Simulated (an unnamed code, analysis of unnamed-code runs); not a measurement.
# Co_Li in LiCl (Fm-3m), charge +2, part 2 of 2

One charge state (+2) of a substitutional impurity in LiCl (Fm-3m), run in a cell of 64 host atoms with 1 Li taken out and 1 Co put in.

unnamed code; plane-wave PAW DFT, LDA+U (2 eV); relaxation and single points of a defect supercell at fixed charge in a uniform background.

So far: The structure; Relaxation, LDA+U (2 eV).

## (3) Single point on the relaxed structure

Level of this step: plane-wave PAW DFT, LDA+U; single point of a charged defect supercell on the structure relaxed with LDA+U (unnamed code).

This run also reports how far each state near the gap is spread, and the spin density at the nuclei.

The input, qp2_M2.point/input.yaml:

```yaml
crystal:
  checkpoint: "../qp2_M2.relax_smeared.run"
  host: checkpoint
total_charge: 2
basis:
  ecutwfc: 420
  xc_grid: 2
hamiltonian:
  xc: lda
  hubbard: { sites: [{ species: Co, l: d, u_eff: 2.0 }] }
kpoints:
  mp_grid: { grid: [1, 1, 1] }
magnetization:
  spin_polarized: true
  initial_magnetization: 2
  spin_locking: { lock_magnetization: hard }
scf:
  occupations: { method: fermi_dirac, width: 0.01 }
  max_iter: 80
output:
  forces: true
  eigenvalues: true
  charged_corrections:
    epsilon: 3.15
    static_epsilon: 9.36
    defect_position: [0.5, 0.5, 0.5]
  eigenstates: { localisation: true }
  populations: true
  efg: {}
  band_densities: [{ bands: [v1, v1] }, { bands: [c1, c1] }]
  write_density: true
  write_potential: true
  volumetric_format: npy
checkpoint:
  write: "../qp2_M2.point.run"
  compress: false
  write_wavefunctions: false
  write_every: 100000
```

The run is started by

```console
> dft run input.yaml --threads 4 --pin off --max-ram 7536MiB --backend cpu --events-out ev --progress --plain --runs-dir out
```

Numbers of over 12 decimals in the logs are rounded to 6 here.

What it wrote:

```text
[...]
crystal.checkpoint: the structure is that of <dir>, a `relax` run, at its step 9: its result, under lda at a charge of 2 e; 64 atoms read, 1 with a starting moment; no density is read with it (checkpoint.read); crystal.structure_sha256 for this input is
[...]
Crystal: 64 atoms, lattice volume = 978.845 Å³
Basis set: ecut = 420 eV, 19213 PW (Γ), exchange–correlation on 144×144×144 points (8 copies of the dense FFT grid, shifted against one another)
Bands: 231, of which v1, the nominal top of the filled ones, is band 166 counted from 1 (165 counted from 0)
Symmetry: 1 space group operations
[...]
k-points: 1
[...]
Starting moments: Σ|m| = 2 μB on 1 of 64 sites
[...]
SCF iter   1: F=—  HF=-44878.323254 eV  |F-HF|=—  |Δ(HF+E_count)|=         —  Δρ=1.03e-1 (↑4.71e-2 ↓1.03e-1)  dr2=1.98e2  dr2_m=7.34e0  M=2.000 μB ∫|m|=2.006 μB  β_m=0.30  ethr=3.10e-3  ⟨swp⟩=6.5  Hψ=2037  notcnv=0  defer=84
[...]
spin=Collinear: Resta preconditioning applied to the charge; magnetization (m = ρ↑ − ρ↓) channel mixes plain (no charge-response kernel on spin).
SCF iter   2: F=—  HF=-44854.588478 eV  |F-HF|=—  |Δ(HF+E_count)|=    2.37e1  Δρ=4.74e-2 (↑3.71e-2 ↓4.74e-2)  dr2=4.86e1  dr2_m=6.68e-1  M=2.000 μB ∫|m|=2.154 μB  β_m=0.25  ethr=3.10e-3  ⟨swp⟩=4.0  Hψ=1229  notcnv=0  defer=116
[...]
SCF iter  40: F=-44847.143855 eV  HF=-44847.143855 eV  |F-HF|=8.53e-9  |Δ(HF+E_count)|=   7.71e-9  Δρ=1.03e-6 (↑5.55e-7 ↓1.03e-6)  dr2=1.26e-8  dr2_m=1.37e-9  M=2.000 μB ∫|m|=2.308 μB  ethr=5.55e-12  ⟨swp⟩=5.0  Hψ=2228  notcnv=0
SCF 1 converged in 40 iterations: F = -44847.143855 eV  dr2 = 1.26e-8
[...]
SCF converged after 40 iterations
[...]
an eigenvalue changed by more than its tolerance at an iteration that met the thresholds in force, so the SCF went on 1 time: the last check found none over its tolerance
Magnetization: 2.0000 μB (167.0000 up, 165.0000 down)
Absolute magnetization: 2.3079 μB (∫|ρ↑−ρ↓|, with the PAW one-centre terms)
[...]
Per-site moments (μB) at R_I (Å): [(-8.063544657117895e-6, 1.031499), (5.5866809373200185e-5, 1.013830), (-4.8032816385227615e-6, 1.013364), [... 61 left out ...]
Free energy (F): -44847.143855 eV
[...]
Internal energy: -44847.143855 eV  (E = F + TS)
E sigma→0 (E₀):  -44847.143855 eV
Fermi energy:    3.094708 (↑ 3.100560, ↓ 3.025304) eV
[...]
--- Forces (eV/Å), atoms counted from 1 ---
  atom   1  Li     0.00020220    -0.00011038    -0.00014858
  atom   2  Li     0.00044474    -0.00044738    -0.00091374
  [... 9 atoms left out ...]
  atom  12  Li     0.00006134     0.00039239    -0.00014875
  [... 6 atoms left out ...]
  atom  19  Li     0.00036117     0.00025213     0.00018156
  [... 7 atoms left out ...]
  atom  27  Li    -0.00068621     0.00021755    -0.00007020
  [... 3 atoms left out ...]
  atom  31  Cl     0.00009408     0.00034293    -0.00013600
  [... 14 atoms left out ...]
  atom  46  Cl     0.00008343    -0.00500264    -0.00093911
  [... 6 atoms left out ...]
  atom  53  Cl    -0.00021019    -0.00022743     0.00208862
  [... 3 atoms left out ...]
  atom  57  Co    -0.00046230     0.00234789     0.00184166
  [... 3 atoms left out ...]
  atom  61  Cl     0.00016240     0.00043342    -0.00396269
  atom  62  Cl     0.00010477     0.00300972     0.00013647
  atom  63  Cl     0.00017432    -0.00026491     0.00050279
  [... 1 atom left out ...]
  max |Σ_I F_I| component: 1.75e-7 eV/Å
--- PAW observables at the nuclei: V_zz in 10²¹ V/m², potentials from the cell's mean, atoms counted from 1 ---
  [... 22 lines on atoms farther from the defect left out ...]
  atom  12  Li V_zz =    -0.044805   η = 0.1309   by run symmetry: allowed
            electrostatic potential = -165.336875 V   contact ρ = 91.233522 e/Å³   contact ρ_s (e/Å³): all electrons -0.000635, valence -0.000624
  [... 12 lines on atoms farther from the defect left out ...]
  atom  19  Li V_zz =    -0.043795   η = 0.1608   by run symmetry: allowed
[...]
atom  27  Li V_zz =    -0.043797   η = 0.1602   by run symmetry: allowed
[...]
atom  31  Cl V_zz =   +20.340792   η = 0.0011   by run symmetry: allowed
[...]
atom  46  Cl V_zz =   +12.682786   η = 0.2385   by run symmetry: allowed
[...]
atom  53  Cl V_zz =   +12.227965   η = 0.2312   by run symmetry: allowed
[...]
atom  57  Co V_zz =   -11.819093   η = 0.0334   by run symmetry: allowed
[...]
atom  61  Cl V_zz =   +12.216454   η = 0.2295   by run symmetry: allowed
[...]
atom  62  Cl V_zz =   +12.675364   η = 0.2375   by run symmetry: allowed
[...]
atom  63  Cl V_zz =   +20.342799   η = 0.0011   by run symmetry: allowed
[...]
--- Charged-cell corrections in eV (Makov–Payne, q = +2.000 e, ε = 3.150 of the electrons, 9.360 with the ions) ---
[...]
E_corr1          = +2.612592  (monopole, q²α_M/2εL)
  F Makov-Payne    = n/a  (the rows are of the electrons' constant alone; dft place-levels tells what screens the charge)
[...]
--- Band table (eV) ---
[...]
Occupation matrices written to <dir>
--- Löwdin populations: 64 sites ---
  site symbol       q [e]    m [muB]
     0     Li      2.3305    -0.0000
     1     Li      2.3332     0.0000
  [... 9 atoms left out ...]
    11     Li      2.3369    -0.0001
  [... 6 atoms left out ...]
    18     Li      2.3370    -0.0001
  [... 7 atoms left out ...]
    26     Li      2.3370    -0.0001
  [... 3 atoms left out ...]
    30     Cl      7.3422    -0.0555
  [... 14 atoms left out ...]
    45     Cl      7.4192     0.1002
  [... 6 atoms left out ...]
    52     Cl      7.4275     0.1050
  [... 3 atoms left out ...]
    56     Co     16.0236     1.6610
  [... 3 atoms left out ...]
    60     Cl      7.4280     0.1047
    61     Cl      7.4195     0.0999
    62     Cl      7.3422    -0.0555
  [... 1 atom left out ...]
  spilling = 0.006446 (of n_electrons = 332.000000)
--- Band densities, each state counted as filled ---
  window                                       electrons  max residual (eV)  cut levels
  bands: [v1, v1]                    1.000000 + 1.000000             1.1e-5           0
  bands: [c1, c1]                    1.000000 + 1.000000             1.7e-5           0
```

It took 53 s on 4 threads of Arm Neoverse V2, shared host; peak memory 1.5 GiB; 3.4 min of CPU time.

From eigenstates.tsv, first k-point; energies on the run's zero. The participation number counts the atoms that a state is spread over, of 64; bands count from 0.

```tsv
spin	band	energy (eV)	occupation	participation	largest share on	share
down	159	2.393	1.00	9.6	Cl23	0.12
down	160	2.487	1.00	16.7	Co57	0.15
down	161	2.490	1.00	16.6	Co57	0.15
down	162	2.589	1.00	33.3	Cl5	0.05
down	163	2.590	1.00	33.3	Cl22	0.05
down	164	2.593	1.00	32.7	Cl7	0.05
down	165	3.449	0.00	1.5	Co57	0.81
down	166	4.420	0.00	2.4	Co57	0.63
down	167	4.495	0.00	2.6	Co57	0.60
down	168	9.013	0.00	38.4	Co57	0.08
down	169	9.040	0.00	47.8	Li25	0.06
up	161	2.407	1.00	19.2	Cl24	0.07
up	162	2.409	1.00	19.2	Cl16	0.07
up	163	2.584	1.00	32.9	Cl5	0.05
up	164	2.585	1.00	32.9	Cl22	0.05
up	165	2.589	1.00	32.6	Cl7	0.05
up	166	2.744	1.00	6.5	Co57	0.28
up	167	3.457	0.00	4.1	Co57	0.44
up	168	8.946	0.00	29.1	Co57	0.12
up	169	9.037	0.00	47.8	Li25	0.06
up	170	9.054	0.00	50.8	Li41	0.05
up	171	9.057	0.00	51.1	Li49	0.05
```

Under LDA+U (2 eV) at the zone centre alone, the highest filled state is spin up, spread over 6 of 64 atoms, and the lowest empty one, 0.70 eV above it, is spin down, spread over 2 of 64 atoms.

Valence electrons by atom (Löwdin), nearest atoms first, with the excess over far atoms of the same element, which can also hold differences between inequivalent host sites (the log counts sites from 0):

```tsv
atom	distance from the centre (Å)	electrons	excess
Co57	0.00	16.024	-
Cl31	2.21	7.342	-0.239
Cl63	2.21	7.342	-0.239
Cl46	2.31	7.419	-0.162
Cl62	2.32	7.420	-0.161
Cl53	2.33	7.428	-0.153
Cl61	2.33	7.428	-0.153
Li12	3.63	2.337	0.005
```

The largest moments in the atoms' spheres: Co57 1.64, Cl53 0.07, Cl61 0.07, Cl46 0.07, Cl62 0.07, Cl63 -0.04 μB.

Isotropic hyperfine couplings from the contact spin densities (Fermi contact term with core polarisation, no dipolar part), the largest:

```tsv
atom	isotope	distance from the centre (Å)	contact spin density (e/Å³)	A (MHz)
Co57	59Co	0.00	-1.64	-128.8
Cl61	35Cl	2.33	0.429	13.9
Cl53	35Cl	2.33	0.429	13.9
Cl46	35Cl	2.31	0.413	13.4
Cl62	35Cl	2.32	0.413	13.4
Cl31	35Cl	2.21	0.0850	2.8
Cl63	35Cl	2.21	0.0850	2.8
Li49	7Li	4.96	0.0148	1.9
Li41	7Li	4.96	0.0134	1.7
Li25	7Li	4.96	0.00525	0.7
```

Spin density in the ac plane at fractional y = 0.500, through the centre, with atoms of Li and Cl and Co within 0.45 Å of it.

Ten even steps from '0' (0.0 e/Å³) to '9' (4.8 e/Å³), each cell a mean:
```
0000000000000000000000000000
0000000000000000000000000000
0000000000000000000000000000
0000000000000000000000000000
0000000000000000000000000000
0000000000000000000000000000
0000000000000000000000000000
0000000000000000000000000000
0000000000000000000000000000
0000000000000000000000000000
0000000000000120000000000000
0000000000000391000000000000
0000000000000260000000000000
0000000000000000000000000000
0000000000000000000000000000
0000000000000000000000000000
0000000000000000000000000000
0000000000000000000000000000
0000000000000000000000000000
0000000000000000000000000000
0000000000000000000000000000
0000000000000000000000000000
0000000000000000000000000000
0000000000000000000000000000
```
Columns run along a (9.9 Å), rows up along c (9.9 Å). Atoms in or near the plane, at fractional coordinates: Li at (0.00, 0.00), Li at (0.24, 0.24), Cl at (0.00, 0.26), Cl at (0.25, 0.00), Li at (0.00, 0.50), Li at (0.24, 0.76), Cl at (0.00, 0.74), Cl at (0.28, 0.50), Li at (0.50, 0.00), Li at (0.76, 0.24), Cl at (0.50, 0.27), Cl at (0.75, 0.00), Co at (0.50, 0.50), Li at (0.76, 0.76) and more.

Electrostatic potential energy in the ac plane at fractional y = 0.500, through the centre, with atoms of Li and Cl and Co within 0.45 Å of it. With pseudopotentials it is smooth inside the atoms' cores, unlike the true potential.

Ten even steps from '_' (-52 eV) to '@' (8 eV), each cell a mean:
```
==**%%@@@@++..__::**@@@@%%++==**%%@@%%==..__::##@@@@%%++
%%%%@@@@@@%%**++**@@@@@@@@%%%%%%@@@@@@%%++++##@@@@@@@@%%
@@@@@@@@@@@@@@@@@@@@@@@@@@@@@@@@@@@@@@@@@@@@@@@@@@@@@@@@
%%@@@@@@@@@@%%%%@@@@@@@@@@@@%%@@@@@@@@@@@@%%@@@@@@@@@@%%
--++%%@@@@%%++++##@@@@@@%%++==**%%@@@@%%**++**%%@@@@##==
__..**@@@@**----**@@@@%%==..__::**@@@@%%==--==%%@@%%==__
__::**@@@@##++++##@@@@%%==____..**@@@@%%**++**%%@@%%==..
==**%%@@@@@@%%%%@@@@@@@@##--::++%%@@@@@@@@%%@@@@@@@@%%++
%%@@@@@@@@@@@@@@@@@@@@@@@@%%%%%%@@@@@@@@@@@@@@@@@@@@@@@@
@@@@@@@@@@@@@@%%%%@@@@@@%%####%%@@@@@@%%%%%%@@@@@@@@@@@@
**##@@@@@@%%++::::++%%%%**::..--##%%##--::--##@@@@@@%%##
--++%%@@@@##::____::####::______++%%++______==%%@@@@##==
==**%%@@@@%%--____--##%%==____..**%%++..__..++@@@@@@##++
%%%%@@@@@@@@##++++##@@@@##++==**%%@@%%**++**%%@@@@@@@@%%
@@@@@@@@@@@@@@@@@@@@@@@@@@%%%%%%@@@@@@@@@@@@@@@@@@@@@@@@
##%%@@@@@@@@@@@@@@@@@@@@%%**++##@@@@@@@@@@@@@@@@@@@@@@##
..==##@@@@%%####%%@@@@%%++..__::##@@@@@@%%##%%@@@@@@**::
__..**@@@@##====**@@@@%%==____..**@@@@%%++--++%%@@%%==__
..--##@@@@##====**@@@@@@**::..--##@@@@%%++--++%%@@%%++..
**##@@@@@@%%####%%@@@@@@@@####%%@@@@@@@@%%##%%@@@@@@%%**
@@@@@@@@@@@@@@@@@@@@@@@@@@@@@@@@@@@@@@@@@@@@@@@@@@@@@@@@
@@@@@@@@@@@@%%%%%%@@@@@@@@@@@@@@@@@@@@@@%%%%%%@@@@@@@@@@
**##@@@@@@##--::==%%@@@@%%##**##@@@@@@**--::==%%@@@@%%##
--++%%@@@@==____..++@@@@##==--++%%@@%%--____..##@@@@##==
```
Columns run along a (9.9 Å; values clipped at the 3rd and 97th percentile), rows up along c (9.9 Å). Atoms in or near the plane, at fractional coordinates: Li at (0.00, 0.00), Li at (0.24, 0.24), Cl at (0.00, 0.26), Cl at (0.25, 0.00), Li at (0.00, 0.50), Li at (0.24, 0.76), Cl at (0.00, 0.74), Cl at (0.28, 0.50), Li at (0.50, 0.00), Li at (0.76, 0.24), Cl at (0.50, 0.27), Cl at (0.75, 0.00), Co at (0.50, 0.50), Li at (0.76, 0.76) and more.

Valence density in the ac plane at fractional y = 0.500, through the centre, with atoms of Li and Cl and Co within 0.45 Å of it. It is the smooth field of the valence electrons, not physical close to the nuclei.

Ten steps, logarithmic in the rise over the least value, from '_' (0 e/Å³) to '@' (40 e/Å³), each cell a mean:
```
++::____..----::--::..____==++::____..----::--::______==
__________..::--::..________________..::::--::..________
____________......______________________......__________
....______________________......____________________....
----..______----..____..::::--::..______::==::____..::--
..--::..__::++**--____..----::--::..____==**==____..----
::--::..____--==..____..----..--::..____::==::____..----
--::..________________..::------..________________..::--
....____________________....::....____________________..
____________..::::..____....::..____....::....__________
::..______..::----::....::++**==::..::------::________..
**--______::--::..--::::==%%@@##--::----..::::..____..++
++::______..--------::..==##%%**::..::--::--::..______==
__________..::::--::......----::......::--::..__________
______________....______........______......____________
::....__________________..::::::..__________________..::
----::______....______..::------::..______..______..::--
..--::..__..++++::____..--::..--::..____==++==____..--::
----::..__..++++::____..::------::______==++==____..::--
::::..______....________..::::....______....________..::
..______________________________________________________
__________....::....__________________..::::..__________
::..____..::------::______..::..____..::------..______..
**--____..--::..--::..__..++**--____::--::..--::..__..++
```
Columns run along a (9.9 Å), rows up along c (9.9 Å). Atoms in or near the plane, at fractional coordinates: Li at (0.00, 0.00), Li at (0.24, 0.24), Cl at (0.00, 0.26), Cl at (0.25, 0.00), Li at (0.00, 0.50), Li at (0.24, 0.76), Cl at (0.00, 0.74), Cl at (0.28, 0.50), Li at (0.50, 0.00), Li at (0.76, 0.24), Cl at (0.50, 0.27), Cl at (0.75, 0.00), Co at (0.50, 0.50), Li at (0.76, 0.76) and more.

From the caveats of place-levels on the LDA+U (2 eV) run of this state at the zone centre alone, each cut to its opening words:

- charge +2 (2 μB): it parts from the run that its charge is read beside by 2 carriers, of which the mean alone is read, by its potential at epsilon 3.15, taken for that of held [...]
- charge +2 (2 μB): its only k-point is the zone centre, where a defect's energies can be off by tenths of an eV or more
- charge +2 (2 μB): flagged: stability check not made

## (4) Summary of results

| Property | Result |
| --- | --- |
| charge | +2 |
| total moment | 2.00 μB, locked in the input |
| energy gained in the first finished relaxation of this state as set up | 1.13 eV, from the randomly displaced start |
| largest displacement from the ideal sites | 0.27 Å |
| neighbours of Co57 | Cl 2.21, Cl 2.21, Cl 2.32, Cl 2.32, Cl 2.33, Cl 2.33 Å |
| move of Co57 off its site | 0.00 Å |
| highest filled state at the first k-point | spin up, spread over 6 of 64 atoms |
| lowest empty state at the first k-point | 0.70 eV above it, spin down, spread over 2 of 64 atoms |
| largest moment in an atom's sphere | 1.64 μB on Co57 |
| largest contact hyperfine coupling | -129 MHz (59Co, Co57) |

In words: At charge +2 the cell relaxes by 1.13 eV from its start (a figure that depends in part on that start) in its first finished relaxation; after the last one (LDA+U (2 eV)) atoms stand up to 0.27 Å from the ideal sites; at the first k-point the highest filled state is spread over 6 of 64 atoms and the lowest empty one lies 0.70 eV above it. place-levels (LDA+U) holds charge +2 at 2 μB. The energy fell by 1.131 eV from the randomly displaced start; against the sites as typed, Cl63 ends farthest off, by 0.27 Å, once the mean shift is taken out. Against a neutral run at the same places, place-levels reads the difference in charge as narrow (1.21 Å where it is widest against the cell, wide from 1.72 Å); the carrier so read can be that of either run. Keep in mind: sampling at the zone centre alone can move energies of charged and open-shell states by tenths of an eV or more in cells of this size; the impurity's levels and spin depend on the U chosen (Co d 2.0 eV).

[Logs are printed without paths, hosts, clocks, repeated set-up lines and the standing remarks that a program may print on its own settings, such as how far it seeks lower states.]

[Hosts, paths, dates, database ids (printed as entryN), source tags and the programs' standing remarks are cut or masked in the printed files.]

[A defect's name tells the site on which it was built; relaxed atoms can leave that site.]

[For some hosts the program warned that the k-mesh of the response run may be too coarse for force constants and the static dielectric constant; such warnings are not shown here.]
